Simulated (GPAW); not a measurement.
# SiC (Moissanite): changed settings of a GW run in GPAW

A base run on SiC (Moissanite), then changed inputs.

Main program and level: GPAW 26.7.0; PBE and many-body steps on it, plane waves.

## Step 1: The starting structure

The structure is hexagonal, space group P6_3mc (No. 186). The conventional cell has a = 3.076 Å, b = 3.076 Å, c = 5.048 Å, α = 90.00°, β = 90.00°, γ = 120.00°. Si has 4 C at 1.87 to 1.94 Å nearest. Nearest to C lie 4 Si at 1.87 to 1.94 Å. Farther neighbours are not listed.

As a file:

```xyz
4
Lattice="3.0760 0.0000 0.0000 -1.5380 2.6639 0.0000 0.0000 0.0000 5.0480" Properties=species:S:1:pos:R:3 pbc="T T T"
Si    0.0000    1.7759    0.0000
Si    1.5380    0.8880    2.5240
C     0.0000    1.7759    1.9435
C     1.5380    0.8880    4.4675
```

The cell and positions come from the Crystallography Open Database and are kept as given unless a step says otherwise.

## Step 2: Base

This step: GPAW 26.7.0; G0W0 on PBE, plane waves, PAW.

G0W0 replaces the xc potential by the self-energy, built once from these orbitals. Only a window of levels is corrected, while the sums run over the empty bands that the input names.

The input, run.py:

```python
import json
import numpy as np
from gpaw.mpi import world
from gpaw.response.g0w0 import G0W0

gw = G0W0('full.gpw',
    filename='gw',
    kpts=[0, 14, 21],
    bands=(6, 10),
    ecut=90,
    nbands=80,
    integrate_gamma='WS',
    ppa=True)
gw.calculate()
res = {mode: {k: v for k, v in r.items() if k != 'sigma_eskwn'}
       for mode, r in gw.all_results.items()}

if world.rank == 0:
    with open('result.json', 'w') as f:
        json.dump(res, f, default=lambda x: x.tolist())
```

Run with:

```bash
> mpirun -n 8 gpaw python run.py
```

Numbers of over 12 decimals in the logs are rounded to 6 here.

Output:

```text
Using integrator: PointIntegrator
FrequencyGridDescriptor(from 0.000+0.000j to 0.000+27.211j eV, 2 points)
Nonperiodic BCs:  [False False False]
Using integrator: PointIntegrator
FrequencyGridDescriptor(from 0.000+0.000j to 0.000+27.211j eV, 2 points)
Nonperiodic BCs:  [False False False]
  ___  _ _ _
 |   || | | |
 | | || | | |
 |__ ||_____|
 |___|

BZ k-points: Symmetries present (total): 6

  [... matrices ...]
144 k-points: 6 x 6 x 4 Monkhorst-Pack grid + [1/12,1/12,1/8]
24 k-points in the irreducible part of the Brillouin zone
       k-points in crystal coordinates                weights
   0:     0.00000000    0.00000000    0.00000000          1/144
   1:     0.00000000    0.00000000    0.25000000          2/144
   2:     0.00000000    0.00000000    0.50000000          1/144
   3:     0.16666667    0.00000000   -0.25000000          6/144
   4:     0.16666667    0.00000000    0.00000000          6/144
   5:     0.16666667    0.00000000    0.25000000          6/144
   6:     0.16666667    0.00000000    0.50000000          6/144
   7:     0.33333333   -0.16666667    0.00000000          6/144
   8:     0.33333333   -0.16666667    0.25000000         12/144
   9:     0.33333333   -0.16666667    0.50000000          6/144
          ...
  23:     0.50000000    0.50000000    0.50000000          3/144

Distributing spins, k-points and bands (1 x 3 x 4) over 8 processes
Number of blocks: 1

Quasi particle states:
k-points (IBZ indices): [0, 14, 21]
Band range: (6, 10)
  [... matrices ...]
Computational parameters:
Plane wave cut-off: 90 eV
Number of bands: 80
Coulomb cutoff: None
Broadening: 0.1 eV

fxc modes: GW
Kernel: RPA
Using Godby-Needs plasmon-pole approximation:
  Fitting energy: i*E0, E0 = 1.000 Hartree
Summing all q:

Calculating screened Coulomb potential
No Coulomb truncation
FrequencyGridDescriptor(from 0.000+0.000j to 0.000+27.211j eV, 2 points)
Removing empty qpoint cache files...

Calculating chi0 body with:
    Ground state adapter containing:
    Number of spins: 1
    Number of kpoints: 144
    Number of irreducible kpoints: 24
    Number of completely occupied states: 8
    Number of partially occupied states: 8
    Occupied states memory: 1.1865234375 M / cpu

    Linear response parametrization:
    q_c: [1.3877787807814457e-17, 1.3877787807814457e-17, 0.0]
    Number of frequency points: 2
    Planewave cutoff: 90.0
    Number of bands: 80
    Number of planewaves: 85
    Broadening (eta): 1e-06
    comm.size: 8
    kncomm.size: 8
    blockcomm.size: 1

    Memory estimate of potentially large arrays:
        chi0_wGG: 0.220490 M / cpu
Integrating chi0 body.

Symmetries of q_c:
    Direct symmetries (Uq -> q): 6
    Indirect symmetries (TUq -> q): 6
In total 12 allowed symmetries.

  [... matrices ...]
24 groups of equivalent kpoints. 83.333333% reduction.

Integral kind: response function
Integrating chi0 head and wings.

Symmetries of q_c:
    Direct symmetries (Uq -> q): 6
    Indirect symmetries (TUq -> q): 6
In total 12 allowed symmetries.

  [... matrices ...]
24 groups of equivalent kpoints. 83.333333% reduction.

Integral kind: response function wings

Calculating chi0 body with:
    Ground state adapter containing:
    Number of spins: 1
    Number of kpoints: 144
    Number of irreducible kpoints: 24
    Number of completely occupied states: 8
    Number of partially occupied states: 8
[... the further q-points ...]

Results:
f:      Occupation numbers
eps:     KS-eigenvalues [eV]
vxc:     KS vxc [eV]
exx:     Exact exchange [eV]
sigma:   Self-energies [eV]
dsigma:  Self-energy derivatives
Z:       Renormalization factors
qp:      QP-energies [eV]

k-point 0 (0): (0.000, 0.000, 0.000)                GW
band       f     eps     vxc     exx   sigma  dsigma       Z      qp
                                                                   GW
   6   1.000   8.277 -15.877 -18.448   2.318  -0.250   0.800   8.075
   7   1.000   8.553 -15.646 -17.980   2.103  -0.248   0.801   8.368
   8   0.000  13.177 -14.569  -9.279  -4.349  -0.230   0.813  13.943
   9   0.000  14.598 -15.027  -9.345  -4.684  -0.245   0.803  15.400

k-point 1 (14): (0.333, 0.333, 0.000)                GW
band       f     eps     vxc     exx   sigma  dsigma       Z      qp
                                                                   GW
   6   1.000   4.509 -14.087 -17.902   3.031  -0.269   0.788   3.892
   7   1.000   4.509 -14.087 -17.902   3.031  -0.269   0.788   3.892
[...]
k-point 2 (21): (0.500, 0.500, 0.000)                GW
band       f     eps     vxc     exx   sigma  dsigma       Z      qp
                                                                   GW
[...]
7   1.000   7.063 -15.705 -18.750   2.604  -0.255   0.797   6.712
   8   0.000  11.133 -11.987  -7.391  -3.995  -0.211   0.826  11.630
   9   0.000  12.740 -12.507  -7.626  -4.090  -0.227   0.815  13.384
```

Run time: 61 s. Hardware: 8 MPI ranks of AMD EPYC 7R43, shared host; peak memory 2.5 GiB.

Numbers from this step:

```
G0W0 gap on the points computed              : 2.859 eV
least direct G0W0 gap on the computed points : 4.918 eV
Z at the valence top                         : 0.8014
Z at the conduction bottom                   : 0.8290
starting gap on the mesh                     : 2.315 eV
k of the valence top                         : 0, 0, 0
k of the conduction bottom                   : 0.3333, 0.3333, 0
```

The gap on the mesh goes from 2.31 eV to 2.86 eV, a correction of +0.54 eV.

## Step 3: No empty band in the sums

Changes to run.py since step 2:

```diff
@@ -9,4 +9,4 @@
     bands=(6, 10),
-    ecut=90,
-    nbands=80,
+    ecut=120,
+    nbands=8,
     integrate_gamma='WS',
```

Run with:

```bash
> mpirun -n 8 gpaw python run.py
```

Output:

```text
Using integrator: PointIntegrator
FrequencyGridDescriptor(from 0.000+0.000j to 0.000+27.211j eV, 2 points)
Nonperiodic BCs:  [False False False]
Using integrator: PointIntegrator
FrequencyGridDescriptor(from 0.000+0.000j to 0.000+27.211j eV, 2 points)
Nonperiodic BCs:  [False False False]
  ___  _ _ _
 |   || | | |
 | | || | | |
 |__ ||_____|
 |___|

BZ k-points: Symmetries present (total): 6

  [... matrices ...]
144 k-points: 6 x 6 x 4 Monkhorst-Pack grid + [1/12,1/12,1/8]
24 k-points in the irreducible part of the Brillouin zone
       k-points in crystal coordinates                weights
   0:     0.00000000    0.00000000    0.00000000          1/144
   1:     0.00000000    0.00000000    0.25000000          2/144
   2:     0.00000000    0.00000000    0.50000000          1/144
[...]
9:     0.33333333   -0.16666667    0.50000000          6/144
          ...
  23:     0.50000000    0.50000000    0.50000000          3/144

Distributing spins, k-points and bands (1 x 3 x 4) over 8 processes
Number of blocks: 1

Quasi particle states:
k-points (IBZ indices): [0, 14, 21]
Band range: (6, 10)
  [... matrices ...]
Computational parameters:
Plane wave cut-off: 120 eV
Number of bands: 8
Coulomb cutoff: None
Broadening: 0.1 eV

fxc modes: GW
Kernel: RPA
Using Godby-Needs plasmon-pole approximation:
  Fitting energy: i*E0, E0 = 1.000 Hartree
Summing all q:

Calculating screened Coulomb potential
No Coulomb truncation
FrequencyGridDescriptor(from 0.000+0.000j to 0.000+27.211j eV, 2 points)
Removing empty qpoint cache files...

Calculating chi0 body with:
    Ground state adapter containing:
    Number of spins: 1
    Number of kpoints: 144
    Number of irreducible kpoints: 24
    Number of completely occupied states: 8
[...]
comm.size: 8
    kncomm.size: 8
    blockcomm.size: 1

    Memory estimate of potentially large arrays:
        chi0_wGG: 0.556183 M / cpu
Integrating chi0 body.

Symmetries of q_c:
    Direct symmetries (Uq -> q): 6
    Indirect symmetries (TUq -> q): 6
In total 12 allowed symmetries.

  [... matrices ...]
24 groups of equivalent kpoints. 83.333333% reduction.

Integral kind: response function
Integrating chi0 head and wings.

Symmetries of q_c:
    Direct symmetries (Uq -> q): 6
    Indirect symmetries (TUq -> q): 6
In total 12 allowed symmetries.

  [... matrices ...]
24 groups of equivalent kpoints. 83.333333% reduction.

Integral kind: response function wings

Calculating chi0 body with:
    Ground state adapter containing:
    Number of spins: 1
    Number of kpoints: 144
    Number of irreducible kpoints: 24
    Number of completely occupied states: 8
    Number of partially occupied states: 8
[... the further q-points ...]

Results:
f:      Occupation numbers
eps:     KS-eigenvalues [eV]
vxc:     KS vxc [eV]
exx:     Exact exchange [eV]
sigma:   Self-energies [eV]
dsigma:  Self-energy derivatives
Z:       Renormalization factors
qp:      QP-energies [eV]

k-point 0 (0): (0.000, 0.000, 0.000)                GW
band       f     eps     vxc     exx   sigma  dsigma       Z      qp
                                                                   GW
   6   1.000   8.277 -15.877 -18.448     nan     nan     nan     nan
   7   1.000   8.553 -15.646 -17.980     nan     nan     nan     nan
   8   0.000  13.177 -14.569  -9.279     nan     nan     nan     nan
[...]
k-point 1 (14): (0.333, 0.333, 0.000)                GW
band       f     eps     vxc     exx   sigma  dsigma       Z      qp
                                                                   GW
[...]
k-point 2 (21): (0.500, 0.500, 0.000)                GW
band       f     eps     vxc     exx   sigma  dsigma       Z      qp
                                                                   GW
[...]
8   0.000  11.133 -11.987  -7.391     nan     nan     nan     nan
   9   0.000  12.740 -12.507  -7.626     nan     nan     nan     nan
```

It took 22 s on 8 MPI ranks; peak memory 2.4 GiB; 2.9 min of CPU time.

The run ended normally, though the input holds a fault or crude settings.

The fault put into this input: no empty band in the sums.

## Step 4: The runs together

Times are wall times on 8 MPI ranks of AMD EPYC 7R43, shared host, good to a factor of about two.

| run | mesh | bands | screening cutoff (eV) | DFT gap (eV) | gap on the mesh (eV) | direct (eV) | time |
| --- | --- | --- | --- | --- | --- | --- | --- |
| base | 6×6×4 | 80 | 90 | 2.315 | 2.859 | 4.918 | 61 s |

## Step 5: What came out

* base: 2.859 eV
* known limits: not at the basis limit

**Reading.** Bands and cutoff are finite, so the gap is not at the basis limit. The miss can reach some tenths of an eV and take either sign; the mesh is an error of its own. These stock PAW sets were not made for GW. In the G0W0 run levels were corrected at 3 k points alone, so a gap called «on the mesh» is the least over those, and an edge elsewhere would be missed.

[Paths, hosts, dates, memory and timing lines, banners, echoed tables and standing remarks are left out of the program output.]

[Logs are printed without paths, hosts, clocks, repeated set-up lines and the standing remarks that a program may print on its own settings, such as how far it seeks lower states.]

[Runs of the session that timed out or met a known fault of the program may be left out.]

[Hosts, paths, dates, database ids (printed as entryN), source tags and the programs' standing remarks are cut or masked in the printed files.]
